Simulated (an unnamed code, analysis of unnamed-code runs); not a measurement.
# Charge state 0 of Li_i (8-fold void) in LiBr (Fm-3m), part 2 of 2

Wanted: the geometry of Li_i (8-fold void) at charge 0 in LiBr (Fm-3m), and the states that it brings. We take a cell of 54 host atoms with 1 Li put in.

unnamed code; plane-wave PAW DFT, PBE; relaxation and single points of a defect supercell.

So far: The structure; Geometry, PBE.

## Step 3: Single point on the relaxed structure

Level of this step: plane-wave PAW DFT, PBE; single point of a neutral defect supercell on the structure relaxed with PBE (unnamed code).

Defect states can disperse in a cell of this size, so the energy is taken again at a 2×2×2 shifted mesh, on the relaxed structure. This run also reports how far each state near the gap is spread, and the spin density at the nuclei.

The sampling is now a 2×2×2 shifted mesh.

Contents of q0_M1.point/input.yaml:

```yaml
crystal:
  checkpoint: "../q0_M1.relax_smeared.run"
  host: checkpoint
basis:
  ecutwfc: 420
  xc_grid: 2
hamiltonian:
  xc: pbe
kpoints:
  mp_grid: { grid: [2, 2, 2], shift: [0.5, 0.5, 0.5] }
magnetization:
  spin_polarized: true
  initial_magnetization: 1
  spin_locking: { lock_magnetization: hard }
scf:
  occupations: { method: fermi_dirac, width: 0.01 }
  max_iter: 100
output:
  forces: true
  eigenvalues: true
  charged_corrections:
    epsilon: 3.56
    static_epsilon: 12.63
    defect_position: [0.916667, 0.25, 0.25]
  eigenstates: { localisation: true }
  populations: true
  efg: {}
  band_densities: [{ bands: [v1, v1] }, { bands: [c1, c1] }]
  write_density: true
  write_potential: true
  volumetric_format: npy
checkpoint:
  read: "../q0_M1.relax_smeared.run"
  write: "../q0_M1.point.run"
  compress: false
  write_wavefunctions: false
  write_every: 100000
```

On the command line:

```console
dft run input.yaml --threads 4 --pin off --max-ram 7536MiB --backend cpu --events-out ev --progress --plain --runs-dir out
```

Numbers of over 12 decimals in the logs are rounded to 6 here.

Log:

```text
[...]
crystal.checkpoint: the structure is that of <dir>, a `relax` run, at its step 6: its result, under pbe at a charge of 0 e; 55 atoms read, 0 with a starting moment; crystal.structure_sha256 for this input is
[...]
Crystal: 55 atoms, lattice volume = 1128.480 Å³
Basis set: ecut = 420 eV, 22123 PW (Γ), exchange–correlation on 160×160×160 points (8 copies of the dense FFT grid, shifted against one another)
Bands: 192, of which v1, the nominal top of the filled ones, is band 137 counted from 1 (136 counted from 0)
Symmetry: 1 space group operations
[...]
k-points: 4 of 8 (time reversal used)
[...]
Starting moments: Σ|m| = 1 μB on 55 of 55 sites; this step starts from the density that it was given
[...]
SCF iter   1: F=—  HF=-80958.106622 eV  |F-HF|=—  |Δ(HF+E_count)|=         —  Δρ=7.87e-4 (↑7.87e-4 ↓7.31e-4)  dr2=5.40e-2  dr2_m=2.81e-4  M=1.000 μB ∫|m|=1.013 μB  β_m=0.30  ethr=1.24e-5  ⟨swp⟩=10.4  Hψ=14674  notcnv=0  defer=105
eigensolver tolerance schedule calibrated: the retry pair's looser diagonalisation under-reported the residual by θ = 0.37 (0.16/decade); [...]
[...]
SCF iter   2: F=—  HF=-80958.097923 eV  |F-HF|=—  |Δ(HF+E_count)|=   8.70e-3  Δρ=5.12e-4 (↑5.12e-4 ↓4.75e-4)  dr2=2.37e-2  dr2_m=1.38e-4  M=1.000 μB ∫|m|=1.013 μB  β_m=0.58  ethr=8.15e-6  ⟨swp⟩=2.8  Hψ=2484  notcnv=0  defer=352
[...]
SCF iter   7: F=-80958.094166 eV  HF=-80958.094166 eV  |F-HF|=4.51e-10  |Δ(HF+E_count)|=   3.89e-8  Δρ=2.34e-7 (↑2.34e-7 ↓2.14e-7)  dr2=3.77e-9  dr2_m=6.51e-11  M=1.000 μB ∫|m|=1.013 μB  ethr=1.51e-11  ⟨swp⟩=8.4  Hψ=7729  notcnv=0
SCF 1 converged in 7 iterations: F = -80958.094166 eV  dr2 = 3.77e-9
[...]
SCF converged after 7 iterations
Stability checked in part: among states of this total moment the steps that led to this state did not find it unstable. No probe was made; neither looks for a lower state of another moment (fixed_total_moment; see scf.lower_state_search)
Magnetization: 1.0000 μB (137.0000 up, 136.0000 down)
Absolute magnetization: 1.0155 μB (∫|ρ↑−ρ↓|, with the PAW one-centre terms)
[...]
Per-site moments (μB) at R_I (Å): [(0.00836314, 1.126141), (0.00666552, 0.995818), (0.011328, 1.049766), [... 52 left out ...]
Free energy (F): -80958.094166 eV
[...]
Internal energy: -80958.089360 eV  (E = F + TS)
E sigma→0 (E₀):  -80958.091763 eV
Entropy (-TS):   -0.004806 eV (-0.087 meV/atom)
Fermi energy:    7.470604 (↑ 7.724165, ↓ 4.626896) eV
[...]
--- Forces (eV/Å), atoms counted from 1 ---
  atom   1  Li     0.01663873    -0.00245289    -0.00220931
  atom   2  Br    -0.04988259     0.04574844     0.04388363
  atom   3  Li     0.02347574    -0.02042415     0.02364629
  [... 3 atoms left out ...]
  atom   7  Li     0.02292078     0.02445744    -0.02295884
  [... 1 atom left out ...]
  atom   9  Li    -0.02378643    -0.02282928    -0.02252804
  [... 16 atoms left out ...]
  atom  26  Br     0.00594352    -0.02271839    -0.00077655
  [... 11 atoms left out ...]
  atom  38  Br    -0.04287113    -0.04434832    -0.04232641
  [... 1 atom left out ...]
  atom  40  Br     0.04652982     0.04796897    -0.05241584
  [... 3 atoms left out ...]
  atom  44  Br     0.04866893    -0.05223656     0.04436057
  atom  45  Li    -0.02215126     0.02106401     0.02390634
  [... 9 atoms left out ...]
  atom  55  Li     0.00583268     0.00704685     0.00688094
  max |Σ_I F_I| component: 2.64e-6 eV/Å
--- PAW observables at the nuclei: V_zz in 10²¹ V/m², potentials from the cell's mean, atoms counted from 1 ---
  [... 2 lines on atoms farther from the defect left out ...]
  atom   2  Br V_zz =    +4.648821   η = 0.0195   by run symmetry: allowed
            electrostatic potential = -4905.367712 V   contact ρ = 293241.031626 e/Å³   contact ρ_s (e/Å³): all electrons +3.538522, valence +3.521985
  atom   3  Li V_zz =    +0.072643   η = 0.0601   by run symmetry: allowed
[...]
atom   7  Li V_zz =    +0.073385   η = 0.0660   by run symmetry: allowed
[...]
atom   9  Li V_zz =    +0.055366   η = 0.0031   by run symmetry: allowed
[...]
atom  26  Br V_zz =    +2.341894   η = 0.6576   by run symmetry: allowed
[...]
atom  38  Br V_zz =    +4.788845   η = 0.0207   by run symmetry: allowed
[...]
atom  40  Br V_zz =    +4.645722   η = 0.0300   by run symmetry: allowed
[...]
atom  44  Br V_zz =    +4.652362   η = 0.0258   by run symmetry: allowed
[...]
atom  45  Li V_zz =    +0.072356   η = 0.0691   by run symmetry: allowed
[...]
atom  55  Li V_zz =    -0.006102   η = 0.1210   by run symmetry: allowed
[...]
--- Band table (eV; the first three rows and the last of 8) ---
[...]
[... further k-points left out ...]
--- Löwdin populations: 55 sites ---
  site symbol       q [e]    m [muB]
     0     Li      2.3924     0.0182
     1     Br      7.5445     0.0132
     2     Li      2.3904     0.0274
  [... 3 atoms left out ...]
     6     Li      2.3908     0.0279
  [... 1 atom left out ...]
     8     Li      2.3894     0.0276
  [... 16 atoms left out ...]
    25     Br      7.5557     0.0082
  [... 11 atoms left out ...]
    37     Br      7.5448     0.0135
  [... 1 atom left out ...]
    39     Br      7.5444     0.0132
  [... 3 atoms left out ...]
    43     Br      7.5445     0.0132
    44     Li      2.3903     0.0272
  [... 9 atoms left out ...]
    54     Li      2.4676     0.0666
  spilling = 0.007488 (of n_electrons = 273.000000)
--- Band densities, each state counted as filled ---
  window                                       electrons  max residual (eV)  cut levels
  bands: [v1, v1]                    1.000000 + 1.000000             2.8e-4           0
  bands: [c1, c1]                    1.000000 + 1.000000             1.6e-4           0
```

Elapsed: 40 s, on 4 threads of AMD EPYC 9R45 (Zen 5), shared host; peak memory 4.4 GiB.

The column dr2 measures how far the density is from self-consistency, as an energy; F and HF (Harris–Foulkes) agree once it is small.

Under PBE at a 2×2×2 shifted mesh the largest force component on this structure is 0.05 eV/Å.

States next to the filling edge at the first k-point, on the run's own zero (eigenstates.tsv). The participation number counts the atoms that a state is spread over, of 55; bands count from 0.

```csv
spin,band,energy (eV),occupation,participation,largest share on,share
down,130,1.861,1.00,23.1,Br10,0.10
down,131,1.874,1.00,26.7,Br44,0.05
down,132,1.902,1.00,29.4,Br20,0.07
down,133,1.903,1.00,29.3,Br42,0.06
down,134,2.016,1.00,31.7,Br42,0.05
down,135,2.016,1.00,31.7,Br50,0.05
down,136,7.224,0.00,53.0,Li7,0.03
down,137,7.737,0.00,52.8,Li9,0.04
down,138,7.958,0.00,50.5,Li9,0.03
down,139,8.070,0.00,42.4,Br38,0.06
down,140,8.080,0.00,39.0,Li3,0.07
up,132,1.897,1.00,29.5,Br20,0.06
up,133,1.897,1.00,29.4,Br42,0.06
up,134,2.010,1.00,31.8,Br42,0.05
up,135,2.010,1.00,31.7,Br50,0.05
up,136,7.152,1.00,51.9,Li9,0.03
up,137,7.662,1.00,50.9,Li9,0.05
up,138,7.887,0.00,49.8,Li9,0.03
up,139,7.984,0.00,32.5,Li7,0.08
up,140,7.991,0.00,26.4,Li3,0.11
up,141,7.994,0.00,26.9,Li45,0.11
up,142,8.140,0.00,46.1,Li3,0.04
```

Valence electrons by atom (Löwdin), nearest atoms first, with the excess over far atoms of the same element, which can also hold differences between inequivalent host sites (the log counts sites from 0):

```csv
atom,distance from the centre (Å),electrons,excess
Li55,0.01,2.468,0.080
Br40,2.41,7.544,-0.013
Br44,2.41,7.544,-0.013
Br38,2.42,7.545,-0.013
Br2,2.42,7.545,-0.013
Li45,2.85,2.390,0.003
Li3,2.86,2.390,0.003
Li9,2.86,2.389,0.002
```

The atoms' spheres hold 0.35 of the 1 μB, none over 0.02 μB.

Isotropic hyperfine couplings from the contact spin densities (Fermi contact term with core polarisation, no dipolar part), the largest:

| atom | isotope | distance from the centre (Å) | contact spin density (e/Å³) | A (MHz) |
| --- | --- | --- | --- | --- |
| Br38 | 79Br | 2.42 | 3.54 | 589.9 |
| Br44 | 79Br | 2.41 | 3.54 | 589.3 |
| Br2 | 79Br | 2.42 | 3.54 | 589.2 |
| Br40 | 79Br | 2.41 | 3.53 | 588.3 |
| Br50 | 79Br | 6.00 | 1.76 | 293.8 |
| Br20 | 79Br | 6.00 | 1.76 | 292.9 |
| Br42 | 79Br | 6.00 | 1.75 | 292.0 |
| Br8 | 79Br | 4.60 | 1.66 | 276.9 |
| Br46 | 79Br | 4.60 | 1.66 | 276.8 |
| Br4 | 79Br | 4.60 | 1.66 | 276.2 |

Valence density in the ac plane at fractional y = 0.250, through the centre, with atoms of Li within 0.45 Å of it. It is the smooth field of the valence electrons, not physical close to the nuclei.

Values in e/Å³, 13 rows by 16 columns, each cell a mean:
```
0.1 0.1 0.1 0.0 0.0 0.1 0.1 0.1 0.0 0.0 0.0 0.1 0.1 0.0 0.0 0.0
0.1 0.4 0.4 0.1 0.0 0.1 0.3 0.4 0.2 0.0 0.1 0.2 0.5 0.3 0.1 0.0
0.1 0.5 0.8 0.4 0.1 0.1 0.3 0.8 0.6 0.1 0.0 0.2 0.7 0.8 0.3 0.1
0.1 0.1 0.3 0.3 0.1 0.1 0.1 0.3 0.4 0.2 0.1 0.1 0.2 0.4 0.2 0.1
0.1 0.1 0.1 0.1 0.0 0.0 0.1 0.1 0.1 0.0 0.0 0.1 0.1 0.1 0.1 0.0
0.1 0.3 0.2 0.1 0.0 0.1 0.2 0.2 0.1 0.0 0.1 0.2 0.3 0.1 0.0 0.0
0.1 0.6 0.8 0.3 0.1 0.1 0.4 0.8 0.5 0.1 0.0 0.2 0.7 0.6 0.2 0.0
0.1 0.2 0.5 0.4 0.1 0.1 0.1 0.5 0.5 0.2 0.0 0.1 0.3 0.6 0.3 0.1
0.0 0.0 0.1 0.1 0.1 0.1 0.1 0.1 0.1 0.1 0.0 0.0 0.1 0.1 0.2 0.1
0.1 0.1 0.1 0.0 0.0 0.1 0.2 0.1 0.0 0.0 0.0 0.1 0.1 0.2 3.5 1.4
0.2 0.5 0.6 0.2 0.0 0.1 0.4 0.7 0.3 0.1 0.1 0.3 0.6 0.5 0.4 0.5
0.1 0.4 0.7 0.5 0.1 0.1 0.2 0.7 0.6 0.2 0.1 0.1 0.5 0.7 0.3 0.1
0.0 0.1 0.2 0.2 0.1 0.1 0.1 0.1 0.2 0.1 0.1 0.1 0.1 0.2 0.1 0.1
```
Columns run along a (11.7 Å), rows up along c (11.7 Å). Atoms in or near the plane, at fractional coordinates: Li at (0.92, 0.25).

Electrostatic potential energy in the ac plane at fractional y = 0.250, through the centre, with atoms of Li within 0.45 Å of it. With pseudopotentials it is smooth inside the atoms' cores, unlike the true potential.

Values in eV, 13 rows by 16 columns, each cell a mean:
```
  5   4   6   8   8   6   4   6   8   8   6   4   5   7   8   7
  6   1   2   7   8   7   3   0   6   8   8   5   0   4   8   8
  6  -1 -12   2   6   6   3 -11  -4   6   6   5  -6  -9   4   6
  2   4   3   4   5   2   3   4   3   5   3   2   4   3   5   4
  3   4   7   8   7   4   3   6   8   8   6   3   5   7   8   6
  6   4   5   8   8   7   4   4   7   8   8   5   3   6   8   8
  6  -2 -10   3   7   7   2 -10   0   6   7   5  -8  -6   6   7
  4   3  -2   2   5   3   4   0   0   4   4   5   3  -2   4   6
  5   4   6   7   6   3   2   6   7   6   4   5   6   3   0   5
  5   6   7   8   8   7   5   6   8   8   7   6   5   0 -14  -8
  3  -1  -4   6   8   7   2  -6   3   8   8   5  -4  -1  -1  -5
  5   2  -8   0   5   5   4  -6  -4   5   5   5  -2  -7   4   5
  4   5   6   6   6   2   2   5   6   6   3   2   5   6   6   6
```
Columns run along a (11.7 Å; values clipped at the 3rd and 97th percentile), rows up along c (11.7 Å). Atoms in or near the plane, at fractional coordinates: Li at (0.92, 0.25).

From the caveats of place-levels on the PBE run of this state at a 2×2×2 shifted mesh, each cut to its opening words:

- charge 0 (1 μB): a band-filling correction moves a carrier to the host's band edge, which changes its energy by -0.424 eV
- charge 0 (1 μB): its displacements don't fall off away from the defect: farther atoms stand 0.027 Å off the host's places
- charge 0 (1 μB): its moments are held at its close (magnetization.spin_locking), by a field of 0.250 eV a Bohr magneton, and its energy and levels are of the state that this [...]

## Step 4: Outcome

```yaml
charge: 0
total_moment: 1.00 μB, locked in the input
energy_gained_in_the_first_finished_relaxation_of_this_state_as_set_up: 0.96 eV, from the start as set up
largest_displacement_from_the_places_given_at_the_start: 0.47 Å
neighbours_of_li55: Br 2.41, Br 2.41, Br 2.41, Br 2.41, Li 2.85, Li 2.86, Li 2.86, Li 2.86 Å
states_at_the_filling_edge: filled in part
```

In words: At charge 0 the cell relaxes by 0.96 eV from its start (a figure that depends in part on that start) in its first finished relaxation; after the last one (PBE) atoms stand up to 0.47 Å from the places given at the start. place-levels (PBE) holds charge 0 at 1 μB, and puts (+1/0) at 4.93 eV (with band filling) above the valence top, with a gap of 4.91 eV. The energy fell by 0.965 eV from the randomly displaced start; against the sites as typed, Li7 ends farthest off, by 0.47 Å, once the mean shift is taken out. Under PBE at a 2×2×2 shifted mesh, some levels at the filling edge are filled in part, under a smearing of 0.01 eV. Under PBE at a 2×2×2 shifted mesh, the place-levels run that reads this state adds a band-filling term of -0.42 eV, which it does where it finds carriers beyond a band edge of the host. Under PBE the spin or a carrier reads as spread out; as far as it is, those hyperfine couplings shrink as the cell grows and aren't those of a centre alone. Keep in mind: PBE makes the gap too small and tends to spread out bound carriers.

[Logs are printed without paths, hosts, clocks, repeated set-up lines and the standing remarks that a program may print on its own settings, such as how far it seeks lower states.]

[Hosts, paths, dates, database ids (printed as entryN), source tags and the programs' standing remarks are cut or masked in the printed files.]

[A defect's name tells the site on which it was built; relaxed atoms can leave that site.]

[For some hosts the program warned that the k-mesh of the response run may be too coarse for force constants and the static dielectric constant; such warnings are not shown here.]
